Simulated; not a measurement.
# Si2N2O (Sinoite): converging the G0W0 gap, part 2 of 2

How do accuracy and time trade against each other in G0W0 on Si2N2O (Sinoite)?

G0W0 on LDA, plane waves, PAW; PAW set soft_1. Known limits of the many-body steps: not at the basis limit; coarse k mesh.

So far. Step 4 (647 empty bands, screening to 180 eV): Against the run with 4×4×4 mesh, 301 empty bands, screening to 108 eV, PAW set soft_1 files, the gap moves by +0.16 eV.

## 5. Changing the k mesh: 2×2×2 mesh, 301 empty bands, screening to 108 eV, PAW set soft_1 files

Only the mesh changes. It samples the long-range screening, which converges on its own terms. Bands and cutoff differ from the step before, so it is read against an earlier run that matches them.

The input, input.yaml:

```yaml
crystal:
  lattice:
    - [4.4345, -2.7465, 0.0]
    - [4.4345, 2.7465, 0.0]
    - [0.0, 0.0, 4.849]
  atoms:
    - { symbol: Si, position: [0.0268637667, 0.3273850703, 0.2756089553] }
    - { symbol: Si, position: [0.9731362333, 0.6726149297, 0.7756089553] }
    - { symbol: Si, position: [0.6726149297, 0.9731362333, 0.2756089553] }
    - { symbol: Si, position: [0.3273850703, 0.0268637667, 0.7756089553] }
    - { symbol: "N", position: [0.0959594669, 0.3430010005, 0.6197741386] }
    - { symbol: "N", position: [0.9040405331, 0.6569989995, 0.1197741386] }
    - { symbol: "N", position: [0.6569989995, 0.9040405331, 0.6197741386] }
    - { symbol: "N", position: [0.3430010005, 0.0959594669, 0.1197741386] }
    - { symbol: O, position: [0.7922063002, 0.2077936998, 0.2252338121] }
    - { symbol: O, position: [0.2077936998, 0.7922063002, 0.7252338121] }
kpoints:
  mp_grid: { grid: [2, 2, 2] }
hamiltonian:
  xc: lda
  pseudopotentials: { kind: paw, paw: { folder: soft_1 }, xc_functional: pbe }
scf:
  occupations: { method: fixed }
gw:
  n_empty_bands: 301
  ecut_chi: 108
  qp_bands: [v3, c3]
  qp_kpoints: band_edges
  screening: { model: contour_deformation }
```

Command:

```console
dft run input.yaml --threads 3 --pin off --max-ram 92160MiB --backend cuda --events-out ev --progress --plain --runs-dir out --devices 1 --max-vram 13GiB
```

Numbers of over 12 decimals in the logs are rounded to 6 here.

Log:

```text
GPUs: using 1 of 1 available (devices: 1).
[...]
GPU FFT provider: cuFFT
GPU libraries: cuBLAS 13.8.2, cuFFT 12.4.0, cuSOLVER 12.3.4
Crystal: 10 atoms, lattice volume = 118.115 Å³
Basis set: ecut = 420 eV, 2291 PW (Γ)
Bands: 34, of which v1, the nominal top of the filled ones, is band 24 counted from 1 (23 counted from 0)
Symmetry: 4 space group operations
[...]
k-points: 6 of 8
[...]
1    23      4.9892   -22.6684     3.5011   -18.2619  0.7929     4.0767     4.0838  root
[...]
5    24      4.5647   -21.4683     3.3335   -17.1970  0.7933     3.6190     3.6269  root
     5    25     11.2040    -8.1234    -4.4116   -14.0109  0.8306    12.6960    12.6798  root
     5    26     11.2040    -8.1234    -4.4116   -14.0109  0.8306    12.6960    12.6798  root
     5    27     12.1155    -7.4341    -4.5770   -13.5124  0.8295    13.6348    13.6167  root
[key lines of the parts left out:]
SCF converged after 9 iterations
Free energy (F): -5053.242785 eV
Fermi energy:    5.216302 eV
```

Run time: 15 s. Hardware: 1 × NVIDIA H100 80GB HBM3 (shared by 6 runs) with 3 threads of AMD EPYC 7R13 (Zen 3), shared host; peak memory 1.2 GiB.

This step gave:

```yaml
bands_summed: 325
rpa_eps_infinity_on_this_mesh_eigenvalues: 3.076, 3.395, 3.478
plane_waves_in_the_screening_matrix: 291
g0w0_gap_on_the_mesh: 6.908 eV
k_of_the_valence_top: 0, 0, 0
k_of_the_conduction_bottom: 0, 0, 0
starting_gap_on_the_mesh: 4.939 eV
least_direct_g0w0_gap_on_the_computed_points: 6.908 eV
```

Against the run with 4×4×4 mesh, 301 empty bands, screening to 108 eV, PAW set soft_1 files, the gap moves by +0.015 eV.

## 6. Changing the frequency model: 4×4×4 mesh, 301 empty bands, screening to 108 eV, plasmon pole, PAW set soft_1 files

A plasmon pole stands in for the full frequency dependence of the screening; this run shows what that costs in accuracy.

Edit input.yaml of step 5 so:

```diff
@@ -17,3 +17,3 @@
 kpoints:
-  mp_grid: { grid: [2, 2, 2] }
+  mp_grid: { grid: [4, 4, 4] }
 hamiltonian:
@@ -28,2 +28,2 @@
   qp_kpoints: band_edges
-  screening: { model: contour_deformation }
+  screening: { model: godby_needs }
```

Log:

```text
GPUs: using 1 of 1 available (devices: 1).
[...]
GPU FFT provider: cuFFT
GPU libraries: cuBLAS 13.8.2, cuFFT 12.4.0, cuSOLVER 12.3.4
Crystal: 10 atoms, lattice volume = 118.115 Å³
Basis set: ecut = 420 eV, 2291 PW (Γ)
Bands: 34, of which v1, the nominal top of the filled ones, is band 24 counted from 1 (23 counted from 0)
Symmetry: 4 space group operations
[...]
k-points: 21 of 64 (time reversal used)
[...]
1    23      4.5920   -21.9408     3.3953   -17.6515  0.8038     3.6935     3.6980  root
[...]
20    24      4.5599   -21.3700     3.2934   -17.1972  0.8035     3.6762     3.6806  root
    20    25     11.2031    -8.2157    -4.2859   -14.0125  0.8389    12.7250    12.7140  root
    20    26     11.2031    -8.2157    -4.2859   -14.0125  0.8389    12.7250    12.7140  root
    20    27     12.1146    -7.5030    -4.4644   -13.5129  0.8386    13.6725    13.6601  root
[key lines of the parts left out:]
SCF converged after 9 iterations
Free energy (F): -5053.278206 eV
Fermi energy:    5.211648 eV
```

Wall time 47 s (1 × NVIDIA H100 80GB HBM3 (shared by 6 runs) with 3 threads); peak memory 2.1 GiB; 91 s of CPU time.

Numbers from this step:

```
bands summed                                 : 325
plasmon-pole fit frequency                   : 23.67 eV
RPA ε∞ on this mesh (eigenvalues)            : 3.051, 3.297, 3.439
plane waves in the screening matrix          : 291
G0W0 gap on the mesh                         : 6.858 eV
k of the valence top                         : 0, 0, 0
k of the conduction bottom                   : 0, 0, 0
starting gap on the mesh                     : 4.942 eV
least direct G0W0 gap on the computed points : 6.858 eV
```

Against the run with 4×4×4 mesh, 301 empty bands, screening to 108 eV, PAW set soft_1 files, the gap moves by −0.03 eV.

## 7. Changing the files: 4×4×4 mesh, 301 empty bands, screening to 108 eV, hard PAW files

Other atomic data (hard PAW) test the pseudisation: the cutoff goes from 420 to 930 eV, with the same valence electrons.

This step: G0W0 on LDA, plane waves, PAW.

Edit input.yaml of step 6 so:

```diff
@@ -20,3 +20,3 @@
   xc: lda
-  pseudopotentials: { kind: paw, paw: { folder: soft_1 }, xc_functional: pbe }
+  pseudopotentials: { kind: paw, source: dft }
 scf:
@@ -28,2 +28,2 @@
   qp_kpoints: band_edges
-  screening: { model: godby_needs }
+  screening: { model: contour_deformation }
```

Log:

```text
GPUs: using 1 of 1 available (devices: 1).
[...]
GPU FFT provider: cuFFT
GPU libraries: cuBLAS 13.8.2, cuFFT 12.4.0, cuSOLVER 12.3.4
Crystal: 10 atoms, lattice volume = 118.115 Å³
Basis set: ecut = 930 eV, 7583 PW (Γ)
Bands: 34, of which v1, the nominal top of the filled ones, is band 24 counted from 1 (23 counted from 0)
Symmetry: 4 space group operations
[...]
k-points: 21 of 64 (time reversal used)
[...]
1    23      4.6011   -21.9272     3.3501   -17.6388  0.7949     3.6552     3.6628  root
[...]
20    24      4.5679   -21.3366     3.2470   -17.1709  0.7947     3.6419     3.6492  root
    20    25     11.2097    -8.0888    -4.3392   -13.9231  0.8333    12.7204    12.7048  root
    20    26     11.2097    -8.0888    -4.3392   -13.9231  0.8333    12.7204    12.7048  root
    20    27     12.1221    -7.3784    -4.5237   -13.4210  0.8316    13.6586    13.6410  root
[key lines of the parts left out:]
SCF converged after 9 iterations
Free energy (F): -5053.028791 eV
Fermi energy:    5.221575 eV
```

Run time: 74 s. Hardware: 1 × NVIDIA H100 80GB HBM3 (shared by 6 runs) with 3 threads; peak memory 2.4 GiB.

Numbers from this step:

```
bands summed                                 : 325
RPA ε∞ on this mesh (eigenvalues)            : 3.047, 3.294, 3.436
plane waves in the screening matrix          : 291
G0W0 gap on the mesh                         : 6.905 eV
k of the valence top                         : 0, 0, 0
k of the conduction bottom                   : 0, 0, 0
starting gap on the mesh                     : 4.950 eV
least direct G0W0 gap on the computed points : 6.905 eV
```

Against the run with 4×4×4 mesh, 301 empty bands, screening to 108 eV, PAW set soft_1 files, the gap moves by +0.013 eV.

## 8. Convergence and cost

Times are wall times on 1 × NVIDIA H100 80GB HBM3 (shared by 6 runs) with 3 threads of AMD EPYC 7R13 (Zen 3), shared host, good to a factor of about two.

```tsv
mesh	files	frequency	bands summed	cutoff (eV)	start (eV)	G0W0 (eV)	time	host memory (GiB)
4×4×4	PAW set soft_1	contour deformation	130	54	4.942	6.601	17 s	1.2
4×4×4	PAW set soft_1	contour deformation	325	108	4.942	6.892	50 s	1.6
4×4×4	PAW set soft_1	contour deformation	671	180	4.942	7.050	1.9 min	3.1
2×2×2	PAW set soft_1	contour deformation	325	108	4.939	6.908	15 s	1.2
4×4×4	PAW set soft_1	plasmon pole	325	108	4.942	6.858	47 s	2.1
4×4×4	hard PAW	contour deformation	325	108	4.950	6.905	74 s	2.4
```

How the two edges are built up, in eV (the quasiparticle level is the starting level plus Σx plus Σc less Vxc):

```tsv
run	edge	start	Σx	Σc	Vxc	Z	QP
130 bands	valence top	5.21	-22.25	3.73	-18.07	0.80	4.75
130 bands	conduction bottom	10.15	-7.48	-3.67	-12.35	0.85	11.35
325 bands	valence top	5.21	-22.25	3.32	-18.07	0.80	4.35
325 bands	conduction bottom	10.15	-7.48	-3.78	-12.35	0.84	11.24
671 bands	valence top	5.21	-22.25	3.05	-18.07	0.79	4.07
671 bands	conduction bottom	10.15	-7.48	-3.90	-12.35	0.84	11.12
```

## 9. Results

* 130 bands, 54 eV: 6.601 eV
* 325 bands, 108 eV: 6.892 eV
* 671 bands, 180 eV: 7.050 eV
* estimated limit in bands and cutoff: 7.20 eV
* mesh and start: 4×4×4, LDA

In words: A line in one over the bands through the two highest rungs gives 7.20 eV, +0.15 eV from the top rung; the pair below gives 7.09 eV, so the estimate is still climbing. The rungs stand 0.60 eV (130 bands), 0.31 eV (325 bands) and 0.15 eV (671 bands) from it. From 130 to 671 bands the gap moves by +0.45 eV while the time grows 6.4-fold. Σc changes by −0.68 eV at the valence top and −0.23 eV at the conduction bottom, so the valence edge carries most of the change. On the 2×2×2 mesh in place of 4×4×4 the gap differs by +0.02 eV, of which −0.003 eV is already in the start. The plasmon-pole model gives −0.03 eV against contour deformation, 2 % of the correction, and saved no time in this program. Hard PAW files move the gap by +0.01 eV at equal bands and cutoff, +0.01 eV of it in the start.

[Paths, hosts, dates, memory and timing lines, banners, echoed tables and standing remarks are left out of the program output.]

[Logs are printed without paths, hosts, clocks, repeated set-up lines and the standing remarks that a program may print on its own settings, such as how far it seeks lower states.]

[Runs of the session that timed out or met a known fault of the program may be left out.]

[Cells called generated may have been cut or substituted from an entry of the Crystallography Open Database or the Materials Project.]

[Hosts, paths, dates, database ids (printed as entryN), source tags and the programs' standing remarks are cut or masked in the printed files.]
